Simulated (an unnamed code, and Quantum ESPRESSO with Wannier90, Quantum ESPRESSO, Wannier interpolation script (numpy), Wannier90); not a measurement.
## MnPt3 in the unnamed code and in Quantum ESPRESSO with Wannier90

The same cell of MnPt3 goes through two programs. Which numbers are robust?

Method: PBE, plane waves, spinors with spin–orbit coupling; Wannier interpolation, in the unnamed code, and Quantum ESPRESSO with Wannier90.

Report form: the programs' logs are mostly left out.

### 1. The starting structure

Symmetry: Pm-3m, No. 221, cubic system. Conventional cell: a = 3.900 Å, b = 3.900 Å, c = 3.900 Å, α = 90.00°, β = 90.00°, γ = 90.00°. Nearest to Mn lie 12 Pt at 2.76 Å. Nearest to Pt lie 4 Mn at 2.76 Å and 8 Pt at 2.76 Å. Farther neighbours are not listed.

Structure file:

```cif
data_structure
_symmetry_space_group_name_H-M 'Pm-3m'
_symmetry_Int_Tables_number 221
_cell_length_a 3.9000
_cell_length_b 3.9000
_cell_length_c 3.9000
_cell_angle_alpha 90.000
_cell_angle_beta 90.000
_cell_angle_gamma 90.000
_cell_volume 59.32
loop_
_atom_site_label
_atom_site_type_symbol
_atom_site_symmetry_multiplicity
_atom_site_Wyckoff_symbol
_atom_site_fract_x
_atom_site_fract_y
_atom_site_fract_z
_atom_site_occupancy
Mn1 Mn 1 a 0.00000 0.00000 0.00000 1
Pt1 Pt 3 c 0.00000 0.50000 0.50000 1
```

The cell is taken from the Crystallography Open Database. 

### 2. SCF on spinors, the unnamed code

Without spin–orbit coupling the anomalous Hall conductivity of a collinear magnet vanishes, so the run uses two-component states. It also sets the energy scale for the windows of the Wannier step. With the coupling on, the direction of the moments lowers the symmetry and decides which components may be finite. A path through the zone is solved too, as a test for the model.

Starting order: parallel moments, majority spin along (0.00, 0.00, 1.00).

Contents of input.yaml:

```yaml
crystal:
  lattice:
    - [3.9, 0.0, 0.0]
    - [0.0, 3.9, 0.0]
    - [0.0, 0.0, 3.9]
  atoms:
    - { symbol: Mn, position: [0.0, 0.0, 0.0], spin: 3.5, spin_axis: [0.0, 0.0, 1.0] }
    - { symbol: Pt, position: [0.0, 0.5, 0.5] }
    - { symbol: Pt, position: [0.5, 0.0, 0.5] }
    - { symbol: Pt, position: [0.5, 0.5, 0.0] }
kpoints:
  mp_grid: { grid: [6, 6, 6] }
  band_path:
    path:
      - [0.0, 0.0, 0.0]
      - [0.0, 0.5, 0.0]
      - [0.5, 0.5, 0.0]
      - [0.0, 0.0, 0.0]
      - [0.5, 0.5, 0.5]
      - [0.0, 0.5, 0.0]
    npoints: 15
scf:
  occupations: { method: fermi_dirac, width: 0.05 }
  n_extra_bands: 37
  max_iter: 120
hamiltonian:
  xc: pbe
  pseudopotentials: { kind: nc_fr }
magnetization:
  noncollinear: true
  spin_orbit: true
basis:
  ecutwfc: 1040.0
output:
  write_bands: true
  eigenvalues: true
checkpoint:
  write: ck
```

Command:

```
> dft run input.yaml --threads 8 --pin off --max-ram 16384MiB --backend cpu --events-out ev --progress --plain --runs-dir out
```

The job ended after 3.1 min (8 threads of Arm Neoverse N1, shared host; peak memory 3.3 GiB; 25 min of CPU time).

Read from the output:

```yaml
fermi_energy: 21.71 eV
magnetization: 4.129 μB
```

The run ends ferromagnetic, in the typed pattern.

The cutoff lies under the one recommended for these potentials, to save time; total energies need not be converged at it.

### 3. The Wannier set

Hall sums need up to millions of k-points, far too many to solve directly. Wannier functions carry the Hamiltonian from a coarse mesh to any point. States in the frozen window are kept exactly on the mesh, and the wide outer window gives the s and p orbitals states to project on.

Trial orbitals: Mn 4s, Mn 4p, Mn 3d, Pt 6s, Pt 6p and Pt 5d (72 spinor functions). The windows are counted from the Fermi energy of the run before: outer to 41.2 eV above it, frozen to 3.0 eV.

input.yaml, the sections that differ from step 2:

```yaml
kpoints:
  mp_grid: { grid: [6, 6, 6] }
checkpoint:
  read: ck
  post_process_only: true
output:
  wannier:
    kmesh: [4, 4, 4]
    projections:
      - { species: Mn, l: s, shell: 4 }
      - { species: Mn, l: p, shell: 4 }
      - { species: Mn, l: d, shell: 3 }
      - { species: Pt, l: s, shell: 6 }
      - { species: Pt, l: p, shell: 6 }
      - { species: Pt, l: d, shell: 5 }
    seedname: w
    disentanglement:
      window: [11.71, 62.93]
      frozen_window: [11.71, 24.71]
      conv_tol: 1.0e-07
      mix: 1.0
    minimise: true
    conv_tol: 1.0e-05
    max_iter: 1500
    write_tb: true
    ahc: { kmesh: [12, 12, 12], sigma_tolerance_s_per_cm: 50.0 }
# crystal, scf, hamiltonian, magnetization, basis: as in step 2
```

Wall time 11 min (8 threads); peak memory 5.3 GiB.

Read from the output:

* gauge-invariant spread: 55.36 Å²
* total spread: 69.25 Å²
* line searches of the spread: 45
* subspace iterations: 97
* mean miss of frozen states between mesh points: 0.003282 eV

The run warns that some states missed the solver's threshold; the test on the path below shows whether that reached the model.

### 4. Interpolation on dense meshes

The Berry curvature peaks sharply where spin–orbit coupling splits states near the Fermi energy, so the sum is repeated on finer meshes, and a temperature smooths the occupation step.

A script picks the subspace from the projections, lowers the spread by a short descent, and takes spin and orbital operators from the orthonormalised projections. Pairs of states closer than 0.02 eV are damped in the spin and orbital sums (the key broadening serves the optics alone). Meshes are rounded to multiples of the Wannier mesh, and the results are averaged over the point group, which imposes its zeros and equalities. The tops of the windows are set anew from the energies on the Wannier mesh. Vectors are given as (σ_yz, σ_zx, σ_xy). The axis is that of the majority spin, which the programs print as a positive magnetization (up less down electrons); the magnetic moment of electrons points against their spin, so papers that count along it give the other sign.

Contents of berry.in:

```
seed = w
model = projections
fermi_energy = 21.71127
temperature = 300
threads = 8
electrons = 37
moments = 0.000 0.000 3.505  -0.000 0.000 0.118  -0.000 -0.000 0.118  -0.000 -0.000 0.116
meshes = 20 20 20  44 44 44  64 64 64
reduce_mesh = true
outer_window = 11.71 62.27
frozen_window = 11.71 24.71
subspace_iterations = 15
spread_steps = 150
start = atomic
broadening = 0.05
plane = -0.5 -0.0 -0.5  1 0 0  0 0 1
plane_points = 61
node_window = 0.2
node_mesh = 10
tight_binding_limit = true
bands_file = bands.tsv
path = 0 0 0  0 0.5 0  0.5 0.5 0  0 0 0  0.5 0.5 0.5  0 0.5 0
check_window = 1.5
```

Command:

```
> python berry.py berry.in
```

Wall time 7.2 min (8 threads); peak memory 0.96 GiB; 30 min of CPU time.

Counting electrons on the dense mesh moves the Fermi energy by -33 meV from the typed one; the mesh and smearing of the self-consistent run and the miss of the model all enter. All sums of the script use the moved value.

The model follows the run's bands within 1.5 eV of the Fermi energy to 5.2 meV r.m.s. and 29 meV at worst, inside the 50 and 400 meV that were set as limits.

On the meshes from coarse to fine the Hall conductivity along the spin axis at 300 K reads -1365, -1390 and -1374 S/cm. The last step changes it by about 1 %, so at the Fermi energy the sum has settled for this model.

On the meshes from coarse to fine the spin Hall component z:xy at 300 K reads 805, 814 and 811 (hbar/e) S/cm. The last step changes it by under 1 %, so at the Fermi energy the sum has settled for this model.

T = 300 K, mesh [64, 64, 64]. Table of anomalous Hall conductivity, xy by shift of the Fermi energy, zero at the neutral filling:

```csv
shift of the Fermi energy (eV),"anomalous Hall conductivity, xy (S/cm)"
-1.50,1279
-1.35,494
-1.20,233
-1.05,-602
-0.95,-845
-0.80,-1045
-0.65,-1008
-0.50,-1895
-0.35,-2222
-0.20,-2106
-0.05,-1578
0.00,-1374
0.05,-1250
0.20,-735
0.35,-748
0.50,-430
0.65,-267
0.80,-343
0.95,-345
1.05,-287
1.20,-233
1.35,176
1.50,182
```

T = 300 K, mesh [64, 64, 64]. Spin Hall conductivity, z:xy against shift of the Fermi energy, zero at the neutral filling:

shift of the Fermi energy (eV), spin Hall conductivity, z:xy ((hbar/e) S/cm) and a bar from the least value:
```
    -1.50       -162 ##
    -1.40       -149 ###
    -1.35       -223 #
    -1.25       -288 
    -1.20       -210 #
    -1.10        -88 ####
    -1.00         15 ######
    -0.95        125 ########
    -0.85        432 #############
    -0.75        473 ##############
    -0.70        504 ###############
    -0.60        743 ###################
    -0.55        911 ######################
    -0.45       1150 ###########################
    -0.35       1250 #############################
    -0.30       1325 ##############################
    -0.20       1189 ###########################
    -0.10        989 ########################
    -0.05        898 ######################
     0.00        811 ####################
     0.05        745 ###################
     0.10        654 ##################
     0.20        604 #################
     0.30        698 ##################
     0.35        708 ###################
     0.45        618 #################
     0.55        526 ###############
     0.60        485 ##############
     0.70        408 #############
     0.75        373 ############
     0.85        315 ###########
     0.95        254 ##########
     1.00        246 ##########
     1.10        201 #########
     1.20        204 #########
     1.25        240 ##########
     1.35        187 #########
     1.40         76 #######
     1.50        342 ############
```

### 5. Self-consistent run, Quantum ESPRESSO

The second program starts from the same cell and the same pattern of moments (typed as fractions of the valence charge, somewhat larger).

Starting order: parallel moments, majority spin along (0.00, 0.00, 1.00).

Contents of scf.in:

```
&control
  calculation = 'scf', prefix = 'w', outdir = './tmp', pseudo_dir = './pseudo'
/
&system
  ibrav = 0, nat = 4, ntyp = 2
  ecutwfc = 82
  occupations = 'smearing', smearing = 'fd', degauss = 0.003675
  nbnd = 107
  noncolin = .true., lspinorb = .true.
  starting_magnetization(1) = 0.350, angle1(1) = 0.0000, angle2(1) = 0.0000
/
&electrons
  conv_thr = 1e-09, mixing_beta = 0.4, mixing_mode = 'plain', electron_maxstep = 100
/
CELL_PARAMETERS angstrom
 3.90000000 0.00000000 0.00000000
 0.00000000 3.90000000 0.00000000
 0.00000000 0.00000000 3.90000000
ATOMIC_SPECIES
 Mn 1.0 Mn.upf
 Pt 1.0 Pt.upf
ATOMIC_POSITIONS crystal
 Mn 0.00000000 0.00000000 0.00000000
 Pt 0.00000000 0.50000000 0.50000000
 Pt 0.50000000 0.00000000 0.50000000
 Pt 0.50000000 0.50000000 0.00000000
K_POINTS automatic
 6 6 6 0 0 0
```

Command:

```
> OMP_NUM_THREADS=1 mpirun -n 8 pw.x -nk 8 -in scf.in > scf.out
```

This step gave:

* Fermi energy: 21.71 eV
* magnetization: 0, 0, 4.13 μB
* absolute magnetization: 4.38 μB

The run ends ferromagnetic, in the typed pattern.

### 6. Non-self-consistent run

This interface needs every point of a uniform mesh, without symmetry, and many empty states for the outer window.

Contents of nscf.in:

```
&control
  calculation = 'nscf', prefix = 'w', outdir = './tmp', pseudo_dir = './pseudo', verbosity = 'low'
/
&system
  ibrav = 0, nat = 4, ntyp = 2
  ecutwfc = 82
  occupations = 'smearing', smearing = 'fd', degauss = 0.003675
  nbnd = 178
  noncolin = .true., lspinorb = .true.
  starting_magnetization(1) = 0.350, angle1(1) = 0.0000, angle2(1) = 0.0000
  nosym = .true., noinv = .true.
/
&electrons
  conv_thr = 1e-09, mixing_beta = 0.4, mixing_mode = 'plain', electron_maxstep = 100, diago_full_acc = .true.
/
CELL_PARAMETERS angstrom
 3.90000000 0.00000000 0.00000000
 0.00000000 3.90000000 0.00000000
 0.00000000 0.00000000 3.90000000
ATOMIC_SPECIES
 Mn 1.0 Mn.upf
 Pt 1.0 Pt.upf
ATOMIC_POSITIONS crystal
 Mn 0.00000000 0.00000000 0.00000000
 Pt 0.00000000 0.50000000 0.50000000
 Pt 0.50000000 0.00000000 0.50000000
 Pt 0.50000000 0.50000000 0.00000000
K_POINTS crystal
64
 0.0000000000 0.0000000000 0.0000000000 0.01562500
 0.0000000000 0.0000000000 0.2500000000 0.01562500
 0.0000000000 0.0000000000 0.5000000000 0.01562500
 ... (the rest of the uniform mesh)
```

Command:

```
> OMP_NUM_THREADS=1 mpirun -n 8 pw.x -nk 8 -in nscf.in > nscf.out
```

### 7. Overlaps, projections and spin matrices

Overlaps between neighbouring points give spreads and the position operator; the spin matrices serve the spin current.

Contents of pw2wan.in:

```
&inputpp
  outdir = './tmp', prefix = 'w', seedname = 'w'
  write_mmn = .true., write_amn = .true., write_spn = .true., spn_formatted = .true.
/
```

Command:

```
> OMP_NUM_THREADS=1 mpirun -n 8 pw2wannier90.x -in pw2wan.in > pw2wannier90.out
```

### 8. Wannier90

Wannier90 first disentangles the subspace, then fixes the gauge.

Contents of w.win:

```
num_wann = 72
num_bands = 146
exclude_bands = 1-32
dis_win_max = 64.55
dis_froz_max = 24.71
dis_num_iter = 200
dis_conv_tol = 1e-7
dis_mix_ratio = 0.8
num_iter = 200
conv_tol = 1e-6
conv_window = 4
num_print_cycles = 50
guiding_centres = true
spinors = true
spn_formatted = true
write_u_matrices = true
begin projections
f=0.000000,0.000000,0.000000:s;p;d
f=0.000000,0.500000,0.500000:s;p;d
f=0.500000,0.000000,0.500000:s;p;d
f=0.500000,0.500000,0.000000:s;p;d
end projections
begin unit_cell_cart
ang
 3.90000000 0.00000000 0.00000000
 0.00000000 3.90000000 0.00000000
 0.00000000 0.00000000 3.90000000
end unit_cell_cart
begin atoms_frac
Mn 0.00000000 0.00000000 0.00000000
Pt 0.00000000 0.50000000 0.50000000
Pt 0.50000000 0.00000000 0.50000000
Pt 0.50000000 0.50000000 0.00000000
end atoms_frac
mp_grid = 4 4 4
begin kpoints
 0.0000000000 0.0000000000 0.0000000000
 0.0000000000 0.0000000000 0.2500000000
 0.0000000000 0.0000000000 0.5000000000
 ... (the rest of the uniform mesh)
end kpoints
```

Command:

```
> OMP_NUM_THREADS=1 mpirun -n 8 wannier90.x w > wannier90.out
```

Read from the output:

```yaml
gauge_invariant_spread: 53.58 Å²
diagonal_spread: 0.001120 Å²
off_diagonal_spread: 12.99 Å²
total_spread: 66.57 Å²
```

Interpolated by postw90 (geninterp) along a path through the zone, the model misses the run's bands near the Fermi energy by 6.6 meV r.m.s. (37 meV at most).

### 9. Sums over the zone

The same sums are made on Wannier90's model.

A script takes Wannier90's subspace and gauge as they are, with no iterations of its own, and reads the exact spin matrices. Pairs of states closer than 0.02 eV are damped in the spin and orbital sums (the key broadening serves the optics alone). Meshes are rounded to multiples of the Wannier mesh, and the results are averaged over the point group, which imposes its zeros and equalities. The key l_leaves_out drops the listed p shells from the orbital operator. Vectors are given as (σ_yz, σ_zx, σ_xy). The axis is that of the majority spin, which the programs print as a positive magnetization (up less down electrons); the magnetic moment of electrons points against their spin, so papers that count along it give the other sign.

Contents of berry.in:

```
seed = w
model = wannier90
reduce_mesh = true
fermi_energy = 21.71210
temperature = 300
threads = 8
electrons = 37
moments = 0.000 -0.000 3.774  -0.000 0.000 0.115  -0.000 0.000 0.115  -0.000 -0.000 0.113
meshes = 20 20 20  44 44 44  64 64 64
outer_window = 11.66 64.55
frozen_window = 11.66 24.71
l_leaves_out = 2 5 8 11  # p shells of the metals
broadening = 0.05
plane = -0.5 -0.5 -0.0  1 0 0  0 1 0
plane_points = 61
node_window = 0.2
node_mesh = 10
```

Command:

```
> python berry.py berry.in
```

It took 4.9 min on 8 threads; peak memory 1 GiB; 26 min of CPU time.

Counting electrons on the dense mesh moves the Fermi energy by -33 meV from the typed one; the mesh and smearing of the self-consistent run and the miss of the model all enter. All sums of the script use the moved value.

The model follows the run's bands within 1.5 eV of the Fermi energy to 6.6 meV r.m.s. and 37 meV at worst, inside the 50 and 400 meV that were set as limits.

On the meshes from coarse to fine the Hall conductivity along the spin axis at 300 K reads -1330, -1401 and -1321 S/cm. The last step changes it by about 6 %.

On the meshes from coarse to fine the spin Hall component z:xy at 300 K reads 797, 808 and 803 (hbar/e) S/cm. The last step changes it by under 1 %, so at the Fermi energy the sum has settled for this model.

### 10. Side by side

Potentials: norm-conserving in the unnamed code, norm-conserving in Quantum ESPRESSO (the same PseudoDojo files). Cutoffs 1040 and 1115.7 eV, self-consistent meshes 6×6×6 and 6×6×6, smearing 0.05 and 0.05 eV.

```
                                              quantity   unnamed  Quantum ESPRESSO
          Hall conductivity along the spin axis (S/cm)     -1374             -1321
                spin Hall conductivity ((hbar/e) S/cm)       811               803
miss along the path near the Fermi energy, r.m.s. (eV)  0.005189            0.0066
```

The runs together. Table of anomalous Hall conductivity by shift of the Fermi energy, zero at the neutral filling:

```
shift of the Fermi energy (eV)  unnamed (S/cm)  Quantum ESPRESSO (S/cm)
                         -1.50           1279                     1316
                         -1.35            494                      537
                         -1.20            233                      244
                         -1.05           -602                     -602
                         -0.95           -845                     -887
                         -0.80          -1045                    -1062
                         -0.65          -1008                     -923
                         -0.50          -1895                    -1939
                         -0.35          -2222                    -2250
                         -0.20          -2106                    -2085
                         -0.05          -1578                    -1522
                          0.00          -1374                    -1321
                          0.05          -1250                    -1146
                          0.20           -735                     -830
                          0.35           -748                     -754
                          0.50           -430                     -431
                          0.65           -267                     -286
                          0.80           -343                     -358
                          0.95           -345                     -352
                          1.05           -287                     -288
                          1.20           -233                     -237
                          1.35            176                     47.3
                          1.50            182                      134
```

### 11. By hand

The volume an atom is 14.83 Å³, and its cube root, d = 2.46 Å, serves as a length scale. One conductance quantum over that length gives (e²/h)/d = 3.874×10⁻⁵ S / 2.46×10⁻⁸ cm = 1575 S/cm. The computed -1321 S/cm is -0.84 of that. For a sample with a resistivity of 50 μΩ cm (σ = 2×10⁴ S/cm, a value assumed for the example) the Hall angle would be -1321/20000 = -6.6 %.

### 12. Outcome

| Property | Result |
| --- | --- |
| Hall conductivity along the spin axis, the unnamed code | -1374 S/cm |
| Hall conductivity along the spin axis, Quantum ESPRESSO | -1321 S/cm |
| spin Hall conductivity, the unnamed code | 811 (hbar/e) S/cm |
| spin Hall conductivity, Quantum ESPRESSO | 803 (hbar/e) S/cm |

What this shows: The Hall conductivities, -1374 and -1321, differ by 3.9 % of the larger, which lies inside the last mesh step of the sums (81), so no difference between the programs is shown. The spin Hall conductivities, 811 and 803, differ by 0.99 % of the larger. A shift of the Fermi energy by ±0.1 eV moves the largest component of the unnamed-code model between -1810 and -1023 S/cm, so doping, disorder or another functional can change it much. Leaving out the off-diagonal position elements (the tight-binding limit) moves the Hall vector by 0.18 %. Over the scan the two curves (xy) lie furthest apart at a shift of 1.40 eV (86.3 against -56.7), which is 6.3 % of the larger curve's peak. Both models are summed by one script on like meshes, so this tests the states and the Wannier functions, not the sum. The spin operators differ too: projected for the unnamed code, exact for Quantum ESPRESSO. postw90, at 0 K, on coarse meshes and at the typed Fermi energy (+33 meV from the one used above), gives a Hall vector of (-5, -11, -1202) S/cm on 16×16×16 and a spin Hall component z:xy of 982 on 16×16×16; sums at 0 K on such meshes scatter, so these are rough checks. The self-consistent runs give net moments of 4.13 and 4.13 μB a cell. In the results only the spin Hall component with the spin along the moments is given; where spin–orbit splittings are small, it also hangs on the damping of close pairs (0.02 eV here). Only the intrinsic part is computed; wherever there are carriers, scattering adds side-jump and skew parts of either sign. The typed magnetic state was kept; it was not shown to be the lowest, and a real sample may order otherwise.

[Logs and program files are shortened in this print: banners, set-up blocks, solver, clock and traceback lines can be left out without a mark of their own.]

[Logs are printed without paths, hosts, clocks, repeated set-up lines and the standing remarks that a program may print on its own settings, such as how far it seeks lower states.]

[Hosts, paths, dates, database ids (printed as entryN), source tags and the programs' standing remarks are cut or masked in the printed files.]

[Where a cell is said to come from a database of computed structures, the database is the Materials Project.]

[Lattice constants of own cells that a recipe calls measured were typed without a cited source.]

[This study's Quantum ESPRESSO runs used version 7.5.]
